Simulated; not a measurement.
# Angle-resolved view of the (100) face of CsCl-type YZn (slab Y3Zn4)

Aim: the bands that angle-resolved photoemission would see on the (100) face of CsCl-type YZn (slab Y3Zn4), and the vacuum level.

Method: DFT, LDA, plane-wave PAW, default files, scalar-relativistic, in the first sound run; inputs show where later runs differ.

## Step 1: The starting structure

It takes space group Pm-3m (No. 221, cubic). The conventional cell has a = 3.560 Å, b = 3.560 Å, c = 3.560 Å, α = 90.00°, β = 90.00°, γ = 90.00°. Y has 8 Zn at 3.08 Å nearest. Nearest to Zn lie 8 Y at 3.08 Å. Farther neighbours are not listed.

## Step 2: The crystal that the slab is cut from

The crystal itself, as given and without relaxation, is the reference for what the surface changes.

The input, input.yaml:

```yaml
crystal:
  lattice:
    - [3.56, 0.0, 0.0]
    - [0.0, 3.56, 0.0]
    - [0.0, 0.0, 3.56]
  atoms:
    - { symbol: "Y", position: [0.0, 0.0, 0.0] }
    - { symbol: Zn, position: [0.5, 0.5, 0.5] }
kpoints:
  mp_grid: { grid: [12, 12, 12] }
scf:
  occupations: { method: fermi_dirac, width: 0.05 }
  n_extra_bands: 12
hamiltonian:
  xc: lda
  pseudopotentials: { kind: paw }
output:
  forces: true
  stress: true
  efg: { contact_densities: true }
  dos:
    projected: true
    de: 0.05
    e_range: [-30, 12]
    nscf_kmesh: { grid: [16, 16, 16] }
```

Command:

```
> dft run input.yaml --threads 4 --pin off --max-ram 8192MiB --backend cpu --events-out ev --progress --plain --runs-dir out
```

Numbers of over 12 decimals in the logs are rounded to 6 here.

Output:

```text
scf.n_extra_bands = 12 over 12 filled bands (N_el = 23.0): the run solves 24 bands
Y: output.efg is read without spin–orbit coupling, which moves field gradients at and beside such atoms by some per cent and up to a factor of two; PAW files take it under magnetization.noncollinear and magnetization.spin_orbit
Engine: dft, x86_64-unknown-linux-gnu
Pseudopotentials: kind: paw
Pseudopotential: Y, paw, valence charge 11, recommended cutoff 420 eV (normal), Y.paw
Pseudopotential: Zn, paw, valence charge 12, recommended cutoff 420 eV (normal), Zn.paw
Functional definition: SPW92
  exchange = slater_x
  correlation = pw_c
Crystal: 2 atoms, lattice volume = 45.118 Å³
Basis set: ecut = 420 eV, 895 PW (Γ)
Bands: 24, of which v1, the nominal top of the filled ones, is band 12 counted from 1 (11 counted from 0)
Symmetry: 48 space group operations
Space group: Pm-3m (ITA 221), of the structure as read, at distance tolerance 3.6e-5 Å
k-points: 84 of 1728
Non-local potential: Y, projectors of the file, l = 0: 3, l = 1: 2, l = 2: 2, l = 3: 1
Non-local potential: Zn, projectors of the file, l = 0: 2, l = 1: 2, l = 2: 3, l = 3: 1
PAW form: soft (Blöchl's): semilocal exchange-correlation on the pseudo side does not see the compensation charge
PAW frozen core: Y, regenerated for the run's functional, and the local potential with it (the file was generated under x = pbe(κ = 0.804, μ = 0.219515), c = pbe(β = 0.066725))
PAW frozen core: Zn, regenerated for the run's functional, and the local potential with it (the file was generated under x = pbe(κ = 0.804, μ = 0.219515), c = pbe(β = 0.066725))
PAW one-centre angular grid: Y, 590 points (default); XC on 64 Gauss nodes
PAW one-centre angular grid: Zn, 590 points (default); XC on 64 Gauss nodes
Initial density: superposition of atomic densities (neutral atoms: chi_scale 0, normalization atom), corrected by the library's trained network
Initial wavefunctions: pseudopotential atomic-orbital guess
Functional: x = slater, c = lda
SCF iter   1: F=—  HF=-6992.512274 eV  |F-HF|=—  |Δ(HF+E_count)|=         —  Δρ=5.36e-3  dr2=4.31e-3  ethr=1.77e-3  ⟨swp⟩=5.5  Hψ=9356  notcnv=0  defer=170
preconditioner: auto → none  [metal: Δε(μ)=0.014 eV  Ē_g=18.636 eV  σ=0.050 eV  W_gap=0.07  n_scr=6 (ndim 8)  ℏωp=25.3 eV  f_vac=0.000  D(μ)=2.58/eV (n_scr^D=26)  sad-step TF]
SCF iter   2: F=—  HF=-6992.510896 eV  |F-HF|=—  |Δ(HF+E_count)|=   1.38e-3  Δρ=2.58e-3  dr2=1.19e-3  ethr=1.87e-5  ⟨swp⟩=2.0  Hψ=3181  notcnv=0  defer=251
SCF iter   3: F=—  HF=-6992.510942 eV  |F-HF|=—  |Δ(HF+E_count)|=   4.64e-5  Δρ=1.76e-3  dr2=8.07e-4  ethr=5.17e-6  ⟨swp⟩=2.0  Hψ=2638  notcnv=0  defer=251
SCF iter   4: F=—  HF=-6992.510658 eV  |F-HF|=—  |Δ(HF+E_count)|=   2.84e-4  Δρ=2.58e-4  dr2=2.38e-5  ethr=3.51e-6  ⟨swp⟩=2.0  Hψ=2124  notcnv=0  defer=251
SCF iter   5: F=—  HF=-6992.510651 eV  |F-HF|=—  |Δ(HF+E_count)|=   6.33e-6  Δρ=6.18e-5  dr2=1.73e-6  ethr=1.04e-7  ⟨swp⟩=2.1  Hψ=2416  notcnv=0  defer=251
SCF iter   6: F=-6992.510652 eV  HF=-6992.510652 eV  |F-HF|=2.53e-8  |Δ(HF+E_count)|=   3.62e-7  Δρ=1.31e-5  dr2=9.98e-8  ethr=4.35e-10  ⟨swp⟩=7.3  Hψ=9114  notcnv=0
SCF 1 converged in 6 iterations: F = -6992.510652 eV  dr2 = 9.98e-8
  greatest PAW one-centre occupation: 0.992 electrons in one spin orbital (limit 2), on the Y atom at site 0 (counted from 0), in its partial waves of l = 0
NSCF: frozen V_eff on 165 k-points
SCF converged after 6 iterations
Free energy (F): -6992.510652 eV
Harris-Foulkes:  -6992.510652 eV  (|F-HF|=2.53e-8)
Internal energy: -6992.489761 eV  (E = F + TS)
E sigma→0 (E₀):  -6992.500206 eV
Entropy (-TS):   -0.020891 eV (-10.446 meV/atom)
Fermi energy:    10.189675 eV
--- Per-component energies (eV) ---
  E_band       = -68.339013
  E_kinetic    = 436.980828
  E_local      = -2256.947588  (includes V_loc(G=0)·N_el)
  E_nonlocal   = 665.200354
  E_hartree    = 892.956483
  E_xc         = -308.017355
  E_vxc        = -252.936689  (∫ρ·V_xc dr)
  E_paw        = -4475.753135  (= ΣΔE_a)
  E_vpaw       = -446.543183  (= ΣTr[D̂ρ^β])
  E_aug_tail   = -0.000380  (compensation charges beyond the density's cutoff)
  E_ewald      = -1948.795695
  E_core_change = 1.886727  (= ΣΔE_core)
  E_smearing   = -0.020891  (= −TS)
  E_closure    = 0.000000  (closes the sum)
  Σ components = -6992.510652   (vs F -6992.510652, Δ=0.00e0)
--- Forces (eV/Å), atoms counted from 1 ---
  atom   1  Y     -0.00000000     0.00000000     0.00000000
  atom   2  Zn    -0.00000000    -0.00000000    -0.00000000
  max |Σ_I F_I| component: 6.77e-30 eV/Å
--- Stress (GPa, compression-positive) ---
       -4.567131       0.000000       0.000000
       -0.000000      -4.567131       0.000000
        0.000000       0.000000      -4.567131
  P = ⅓ Tr σ = -4.5671 GPa (-45.671 kbar)
--- PAW observables at the nuclei: V_zz in 10²¹ V/m², potentials from the cell's mean, atoms counted from 1 ---
  atom   1  Y  V_zz =    -0.000000   η = 0.0000   by run symmetry: forbidden
            electrostatic potential = -5716.343462 V   contact ρ = 441935.062010 e/Å³
  atom   2  Zn V_zz =    +0.000000   η = 0.0000   by run symmetry: forbidden
            electrostatic potential = -3945.516462 V   contact ρ = 165766.908955 e/Å³
--- Band table (eV; the first three rows and the last of 84) ---
  k-point 0: bands = [... 8 lower, 3.2517, 3.2517, 10.1396, 10.1396, 14.4526, 14.4526, 14.4526, 14.8954, ... 8 higher]
  k-point 1: bands = [... 8 lower, 3.2497, 3.2531, 10.1239, 10.1645, 13.7943, 13.7943, 14.4602, 14.5349, ... 8 higher]
  k-point 2: bands = [... 8 lower, 3.2570, 3.5494, 9.9568, 10.2350, 13.0534, 13.0534, 14.0040, 14.4812, ... 8 higher]
  k-point 83: bands = [... 8 lower, 3.3976, 8.3087, 8.3087, 8.3087, 9.6099, 15.4646, 15.4646, 15.4646, ... 8 higher]
```

Elapsed: 2.8 s, on 4 threads of AMD EPYC 7B13 (Zen 3), shared host; peak memory 0.49 GiB; 8.7 s of CPU time.

The column dr2 measures how far the density is from self-consistency, as an energy; F and HF (Harris–Foulkes) agree once it is small.

This step gave:

* free energy: -6992.5107 eV
* energy at zero smearing: -6992.5002 eV
* smearing term TS: 0.02089 eV
* Fermi energy: 10.19 eV
* symmetry operations: 48
* pressure: -4.567 GPa
* zero of energy: Fermi level
* share of occupied states in no projected shell: 0.0216 of the occupied states in the window
* DOS at the Fermi level: 2.992 states/eV/cell

Simulated valence spectra by photon energy, shown to 13 eV, since a deeper line would dwarf them at some energies; the 100 % can be that line's tail at the edge; this run's widths, added to any smearing of the DOS itself: Gaussian 0.2 eV, Lorentzian 0.1 eV plus 0.03 an eV of depth. Table of intensity by binding energy, zero at the Fermi level; values in % of the maximum within 13 eV:

| binding energy (eV) | 21.2 eV | 60 eV | 1486.7 eV | 5414.7 eV | 9251.7 eV |
| --- | --- | --- | --- | --- | --- |
| -1.0 | 1.34 | 0.0663 | 0.122 | 0.388 | 0.769 |
| -0.5 | 3.37 | 0.0925 | 0.199 | 0.593 | 1.15 |
| 0.0 | 70.1 | 0.711 | 2.41 | 5.58 | 8.94 |
| 0.5 | 71.6 | 0.759 | 2.56 | 7.18 | 13.7 |
| 1.0 | 86.2 | 0.991 | 3.33 | 12.3 | 27.9 |
| 1.5 | 76.5 | 0.936 | 3.11 | 12.9 | 30.9 |
| 2.0 | 25.1 | 0.468 | 1.37 | 7.48 | 19.4 |
| 2.5 | 15.0 | 0.378 | 0.989 | 5.62 | 14.6 |
| 3.0 | 13.3 | 0.395 | 0.964 | 5.26 | 13.4 |
| 3.5 | 20.2 | 0.592 | 1.54 | 9.04 | 23.1 |
| 4.0 | 43.2 | 1.30 | 3.89 | 27.7 | 73.4 |
| 4.5 | 18.2 | 1.11 | 2.87 | 22.4 | 60.7 |
| 5.0 | 7.91 | 1.16 | 2.23 | 15.3 | 41.3 |
| 5.5 | 4.62 | 1.69 | 2.44 | 12.1 | 31.6 |
| 6.0 | 4.57 | 3.46 | 3.99 | 11.1 | 25.3 |
| 6.5 | 13.5 | 14.2 | 14.5 | 18.9 | 27.7 |
| 7.0 | 89.1 | 96.5 | 96.5 | 96.5 | 96.7 |
| 7.5 | 12.7 | 13.3 | 13.4 | 13.9 | 14.7 |
| 8.0 | 3.18 | 3.23 | 3.29 | 3.79 | 4.50 |
| 8.5 | 1.47 | 1.43 | 1.49 | 1.96 | 2.60 |
| 9.0 | 0.871 | 0.807 | 0.873 | 1.33 | 1.93 |
| 9.5 | 0.585 | 0.520 | 0.589 | 1.06 | 1.63 |
| 10.0 | 0.425 | 0.365 | 0.437 | 0.918 | 1.49 |
| 10.5 | 0.325 | 0.271 | 0.348 | 0.851 | 1.44 |
| 11.0 | 0.259 | 0.211 | 0.293 | 0.827 | 1.44 |
| 11.5 | - | 0.170 | 0.259 | 0.830 | 1.47 |
| 12.0 | - | 0.141 | 0.238 | 0.854 | 1.54 |
| 12.5 | - | 0.120 | 0.226 | 0.896 | 1.64 |

Maxima picked by a test of local sharpness, so broad peaks and shoulders can be missing; peaks within 0.45 eV of a curve's cut are left out. Valence peaks, by row:

| photon energy (eV) | binding energy (eV) | height (% of the maximum within 13 eV) | main shell | its share (%) |
| --- | --- | --- | --- | --- |
| 21.2 | 7 | 92.37 | Zn 3d | 86.21 |
| 21.2 | 4.05 | 43.98 | Y 4d | 97.52 |
| 21.2 | 1.2 | 100 | Y 4d | 98.53 |
| 21.2 | 0.15 | 95.72 | Y 4d | 98.1 |
| 60 | 22.6 | 8.423 | Y 4p | 99.25 |
| 60 | 7 | 100 | Zn 3d | 99.83 |
| 1487 | 22.6 | 69.77 | Y 4p | 99.76 |
| 1487 | 7 | 100 | Zn 3d | 99.28 |
| 1487 | 4.1 | 4.198 | Zn 4s | 53 |
| 5415 | 22.6 | 453.1 | Y 4p | 99.77 |
| 5415 | 7 | 100 | Zn 3d | 95.3 |
| 5415 | 4.15 | 31.54 | Zn 4s | 84.12 |
| 5415 | 1.25 | 15.68 | Y 5s | 52.92 |
| 5415 | 0.15 | 7.917 | Y 4d | 53.76 |
| 9252 | 22.6 | 860.1 | Y 4p | 99.68 |
| 9252 | 7 | 100 | Zn 3d | 87.79 |
| 9252 | 4.15 | 84.54 | Zn 4s | 87.98 |
| 9252 | 1.25 | 36.9 | Y 5s | 68.14 |
| 9252 | 0.15 | 13.06 | Y 4d | 35.02 |

Recipe: projected DOS times atomic cross section and asymmetry factor (linear light, 0° from the polarisation), occupied states only, Fermi edge at 77 K, a Lorentzian width of 0.1 eV growing by 0.03 eV per eV of binding energy, and a resolution of 0.2 eV. Curves are cut 10 eV under the photon energy, above any shell that the free atom's threshold puts out of reach, or at the lower edge of the window: 11.2 eV at 21.2 eV, 24.3 eV at 60 eV, 24.3 eV at 1486.7 eV, 24.3 eV at 5414.7 eV and 24.3 eV at 9251.7 eV. Matrix elements of the solid and inelastic losses aren't modelled, nor non-dipole terms, which matter above 3 keV.

Share of each shell in the spectrum's area (%), by photon energy:

| shell | 21.2 eV | 60 eV | 1486.7 eV | 5414.7 eV | 9251.7 eV |
| --- | --- | --- | --- | --- | --- |
| Y 5s | 0.4 | 0.5 | 0.9 | 2.9 | 4.6 |
| Y 4p | 0.0 | 14.3 | 55.0 | 81.2 | 81.4 |
| Y 4d | 80.6 | 2.3 | 3.9 | 1.4 | 0.8 |
| Zn 4s | 0.2 | 1.0 | 2.2 | 6.0 | 9.0 |
| Zn 3d | 18.0 | 81.9 | 37.7 | 8.2 | 4.0 |

Cross sections used, in Mb an electron:

| shell | 21.2 eV | 60 eV | 1486.7 eV | 5414.7 eV | 9251.7 eV |
| --- | --- | --- | --- | --- | --- |
| Y 5s | 0.034 | 0.025 | 2.0e-4 | 1.6e-5 | 4.8e-6 |
| Y 4p | - | 0.17 | 0.0021 | 8.9e-5 | 1.9e-5 |
| Y 4d | 4.2 | 0.040 | 4.0e-4 | 4.7e-6 | 5.8e-7 |
| Zn 4s | 0.018 | 0.040 | 4.0e-4 | 2.8e-5 | 7.9e-6 |
| Zn 3d | 0.39 | 0.93 | 0.0011 | 8.0e-6 | 8.4e-7 |

At this lattice the functional leaves a pressure of -4.6 GPa, which narrows the bands against the functional's own equilibrium. At the Fermi level the DOS is 2.99 states/eV a cell, and on the broadened curves Y 4d holds 78 % of the total there.

## Step 3: Relaxing the atoms

System of this step: Y3Zn4. The cell holds 7 atoms: 4 Zn and 3 Y. Cell: a = 3.560 Å, b = 3.560 Å, c = 23.680 Å, α = 90.0°, β = 90.0°, γ = 90.0°. It derives from YZn. How the cell was made: not stoichiometric; both faces alike. Regions: L1, 1 atom (1 Zn); L2, 1 atom (1 Y); L3, 1 atom (1 Zn); mid, 1 atom (1 Y); rest, 3 atoms (2 Zn and 1 Y). Vacuum lies along c.

The cut or typed positions aren't at rest, and spectra shift with geometry, so the relaxation comes first. 3 atoms are held to stand for the bulk.

The input, input.yaml:

```yaml
crystal:
  lattice:
    - [3.56, 0.0, 0.0]
    - [0.0, 3.56, 0.0]
    - [0.0, 0.0, 23.68]
  atoms:
    - { symbol: Zn, position: [0.5, 0.5, 0.725506757] }
    - { symbol: "Y", position: [1.0, 1.0, 0.650337838] }
    - { symbol: Zn, position: [0.5, 0.5, 0.575168919] }
    - { symbol: "Y", position: [1.0, 1.0, 0.5] }
    - { symbol: Zn, position: [0.5, 0.5, 0.424831081] }
    - { symbol: "Y", position: [1.0, 1.0, 0.349662162] }
    - { symbol: Zn, position: [0.5, 0.5, 0.274493243] }
kpoints:
  mp_grid: { grid: [8, 8, 1] }
scf:
  occupations: { method: fermi_dirac, width: 0.05 }
  n_extra_bands: 8
hamiltonian:
  xc: lda
  pseudopotentials: { kind: paw }
output:
  forces: true
  write_potential: true
  volumetric_format: []
relax:
  f_tol: 0.03
  max_steps: 45
  constraints: [{ sites: [2, 3, 4] }]
```

Output:

```text
[...]
Crystal: 7 atoms, lattice volume = 300.111 Å³
Basis set: ecut = 420 eV, 5843 PW (Γ)
Bands: 49, of which v1, the nominal top of the filled ones, is band 41 counted from 1 (40 counted from 0)
Symmetry: 16 space group operations
[...]
k-points: 15 of 64
[...]
SCF iter   1: F=—  HF=-24221.571961 eV  |F-HF|=—  |Δ(HF+E_count)|=         —  Δρ=4.51e-3  dr2=7.31e-1  ethr=1.77e-3  ⟨swp⟩=8.6  Hψ=2971  notcnv=0
[...]
SCF iter   6: F=-24221.537665 eV  HF=-24221.537672 eV  |F-HF|=7.43e-6  |Δ(HF+E_count)|=   9.16e-8  Δρ=4.76e-5  dr2=7.26e-6  ethr=2.44e-8  ⟨swp⟩=11.9  Hψ=7426  notcnv=0
SCF 1 converged in 6 iterations: F = -24221.537665 eV  dr2 = 7.26e-6
[...]
relax step   1: F+E_penalty+E_count = -24221.53766481 eV  Δ(F+E_penalty+E_count) = +0.000e0 eV  max|allowed force component| = 4.739e-1 eV/Å  Δτ_max = 0.0000 Å  (6 SCF iters, dr2 threshold 2.25e-5 eV, accepted)
[...]
iter 1 solved again at ethr=1.19e-4 eV; its pass at ethr=3.10e-3 eV (dr2=9.68e-2 eV) is discarded
[...]
SCF iter   6: F=-24221.658906 eV  HF=-24221.658907 eV  |F-HF|=1.05e-6  |Δ(HF+E_count)|=   1.26e-6  Δρ=2.91e-5  dr2=3.55e-6  ethr=1.73e-8  ⟨swp⟩=12.0  Hψ=7444  notcnv=0
SCF 2 converged in 6 iterations: F = -24221.658906 eV  dr2 = 3.55e-6
relax step   2: F+E_penalty+E_count = -24221.65890553 eV  Δ(F+E_penalty+E_count) = -1.212e-1 eV  max|allowed force component| = 2.079e-1 eV/Å  Δτ_max = 0.1961 Å  (6 SCF iters, dr2 threshold 1.40e-5 eV, accepted)
SCF iter   1: F=—  HF=-24221.692042 eV  |F-HF|=—  |Δ(HF+E_count)|=         —  Δρ=3.07e-3  dr2=6.33e-2  ethr=5.12e-4  ⟨swp⟩=5.5  Hψ=2053  notcnv=0  defer=10
[...]
SCF iter   7: F=-24221.681053 eV  HF=-24221.681054 eV  |F-HF|=3.81e-7  |Δ(HF+E_count)|=   3.07e-7  Δρ=9.53e-6  dr2=3.43e-7  ethr=3.33e-9  ⟨swp⟩=11.0  Hψ=6181  notcnv=0
SCF 3 converged in 7 iterations: F = -24221.681053 eV  dr2 = 3.43e-7
[...]
relax step   3: F+E_penalty+E_count = -24221.68105347 eV  Δ(F+E_penalty+E_count) = -2.215e-2 eV  max|allowed force component| = 7.265e-2 eV/Å  Δτ_max = 0.1299 Å  (7 SCF iters, dr2 threshold 2.70e-6 eV, accepted)
[...]
relax step   4: F+E_penalty+E_count = -24221.68177390 eV  Δ(F+E_penalty+E_count) = -7.204e-4 eV  max|allowed force component| = 4.286e-2 eV/Å  Δτ_max = 0.0244 Å  (7 SCF iters, accepted)
SCF iter   1: F=—  HF=-24221.682438 eV  |F-HF|=—  |Δ(HF+E_count)|=         —  Δρ=3.25e-4  dr2=4.52e-3  ethr=1.07e-4  ⟨swp⟩=2.5  Hψ=1189  notcnv=0  defer=13
[...]
SCF iter   6: F=-24221.682224 eV  HF=-24221.682224 eV  |F-HF|=7.12e-9  |Δ(HF+E_count)|=   3.59e-8  Δρ=2.65e-6  dr2=3.45e-8  ethr=1.23e-10  ⟨swp⟩=8.3  Hψ=5974  notcnv=0
SCF 5 converged in 6 iterations: F = -24221.682224 eV  dr2 = 3.45e-8
relax step   5: F+E_penalty+E_count = -24221.68222437 eV  Δ(F+E_penalty+E_count) = -4.505e-4 eV  max|allowed force component| = 1.748e-3 eV/Å  Δτ_max = 0.0112 Å  (6 SCF iters, accepted)
NSCF: frozen V_eff on 15 k-points
the band table was solved once a step of the walk had ended and its energy, with any forces and stress, was formed, with the checks that follow a solve (3215 applications of the Hamiltonian). They found nothing against the state; the energy, forces and stress were not computed again (output.eigenvalues in the input reference)
WARN: The output density's exchange-correlation potential varies sharply where the density is thin. Do not read a vacuum level from v_tot or v_xc, or from such a field of the output density. On a cell that repeats whose density bears no net charge and no dipole along the vacuum's axis use v_es (v_loc + v_h of the components); under efield.dipole_correction with no amplitude use v_es + v_field, which holds any externa [...]
SCF converged after 6 iterations
Free energy (F): -24221.682224 eV
[...]
Internal energy: -24221.628031 eV  (E = F + TS)
E sigma→0 (E₀):  -24221.655128 eV
Entropy (-TS):   -0.054193 eV (-7.742 meV/atom)
Fermi energy:    2.879174 eV
[...]
--- Forces (eV/Å), atoms counted from 1 ---
  atom   1  Zn     0.00000000     0.00000000    -0.00031975
  atom   2  Y      0.00000000     0.00000000     0.00174829
  atom   3  Zn    -0.00000000     0.00000000    -0.24208817
  atom   4  Y     -0.00000000    -0.00000000     0.00000000
  atom   5  Zn     0.00000000     0.00000000     0.24208817
  atom   6  Y     -0.00000000     0.00000000    -0.00174829
  atom   7  Zn    -0.00000000     0.00000000     0.00031975
  max |Σ_I F_I| component: 1.30e-17 eV/Å
--- Band table (eV; the first three rows and the last of 15) ---
  k-point 0: bands = [... 37 lower, 1.9636, 2.7147, 2.8594, 2.9914, 3.2192, 4.4212, 4.4212, 5.1461, ... 4 higher]
  k-point 1: bands = [... 37 lower, 2.1186, 2.7865, 2.8292, 2.9996, 3.3274, 4.1286, 4.5651, 4.5852, ... 4 higher]
  k-point 2: bands = [... 37 lower, 2.2001, 2.3788, 2.7251, 3.0123, 3.2701, 3.6761, 4.2543, 4.7440, ... 4 higher]
  k-point 14: bands = [... 37 lower, 1.8052, 1.8052, 2.4663, 2.8949, 2.8949, 3.1614, 3.1614, 3.4576, ... 4 higher]
--- Relaxed structure (5 steps of the walk, 5 accepted, 0 SCFs on fresh bases) ---
  F+E_penalty+E_count = -24221.68222437 eV   max|allowed force component| = 1.748e-3 eV/Å
  atoms:
    - { symbol: Zn, position: [0.5, 0.5, 0.712007] }
    - { symbol: Y, position: [1.0, 1.0, 0.646362] }
    - { symbol: Zn, position: [0.5, 0.5, 0.575168919] }
    - { symbol: Y, position: [1.0, 1.0, 0.500000] }
    - { symbol: Zn, position: [0.5, 0.5, 0.424831] }
    - { symbol: Y, position: [1.0, 1.0, 0.353638] }
    - { symbol: Zn, position: [0.5, 0.5, 0.287993] }
```

It took 11 s on 4 threads; peak memory 0.83 GiB; 42 s of CPU time.

Step by step:

| step | energy less that of the first step (eV) | largest force component (eV/Å) |
| --- | --- | --- |
| 1 | 0.0000 | 0.4739 |
| 2 | -0.1212 | 0.2079 |
| 3 | -0.1434 | 0.0727 |
| 4 | -0.1441 | 0.0429 |
| 5 | -0.1446 | 0.0017 |

Forces are held to the 16 operations that the run works with; a distortion that breaks them can't arise in this run.

The atoms that moved most (Å):

| atom | dx | dy | dz | length |
| --- | --- | --- | --- | --- |
| Zn7 | 0.000 | 0.000 | 0.320 | 0.320 |
| Zn1 | 0.000 | 0.000 | -0.320 | 0.320 |
| Y6 | 0.000 | 0.000 | 0.094 | 0.094 |
| Y2 | 0.000 | 0.000 | -0.094 | 0.094 |

Numbers from this step:

- free energy: -24221.6822 eV
- energy at zero smearing: -24221.6551 eV
- smearing term TS: 0.05419 eV
- Fermi energy: 2.879 eV
- symmetry operations: 16
- work function, upper face: 4.557 eV
- work function, lower face: 4.557 eV

The relaxation ends 21 meV an atom lower, with a largest force component of 0.0017 eV/Å on the free atoms.

(Part 1 of 3 ends here.)

[Logs are printed without paths, hosts, clocks, repeated set-up lines and the standing remarks that a program may print on its own settings, such as how far it seeks lower states.]

[Hosts, paths, dates, database ids (printed as entryN), source tags and the programs' standing remarks are cut or masked in the printed files.]

[Maps of the electrostatic potential energy from the program leave out the sawtooth potential of an applied field or a dipole correction, so their vacuum need not be flat; work functions include it.]
